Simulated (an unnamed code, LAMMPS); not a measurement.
## Rapidly quenched Si57Al14Cu29 (at. %) (111 atoms): a reference run and its variants

Density of this cell: 3.88 g/cm³. The cell holds 111 atoms: 63 Si, 16 Al and 32 Cu. Cell: a = 12.190 Å, b = 12.190 Å, c = 12.190 Å, α = 90.0°, β = 90.0°, γ = 90.0°. 111 atoms (63 Si, 16 Al, 32 Cu) placed at random at 3.66 g/cm³, melted at 2000 K for 10 ps at fixed volume with the MEAM Al-Si-Mg-Cu-Fe potential (Jelinek et al., Phys. Rev. B 85, 245102 (2012)). Quenched from 2000 K to 300 K at 10 K/ps and zero pressure, held 5 ps, then minimised at fixed cell.

Geometry: as in the input.

Reference run: Kohn-Sham DFT, PBE, PAW (set soft_2), plane waves (unnamed code), cutoff 420 eV, Γ point, gaussian smearing of 0.05 eV.

```
r.m.s. force component                           : 0.6181 eV/Å
pressure                                         : -2.396 GPa
spacing of highest filled and lowest empty level : 0.041 eV
SCF cycles                                       : 11
time                                             : 29 s on 8 threads of Arm Neoverse V2, shared host
```

Variants, in no order:
A. cutoff 200 eV
B. functional r2SCAN (500 eV)
C. cutoff 600 eV
D. support functions medium

Q: Order the variants from the smallest to the largest r.m.s. change of the forces.

C, D, B, A.

```tsv
variant	Δ force, r.m.s. (meV/Å)	share of r.m.s. force (%)
C. cutoff 600 eV	0.287	0.0464
D. support functions medium	0.818	0.132
B. functional r2SCAN (500 eV)	60.2	9.74
A. cutoff 200 eV	122	19.7
```

[Logs are printed without paths, hosts, clocks, repeated set-up lines and the standing remarks that a program may print on its own settings, such as how far it seeks lower states.]

[Hosts, paths, dates, database ids (printed as entryN), source tags and the programs' standing remarks are cut or masked in the printed files.]
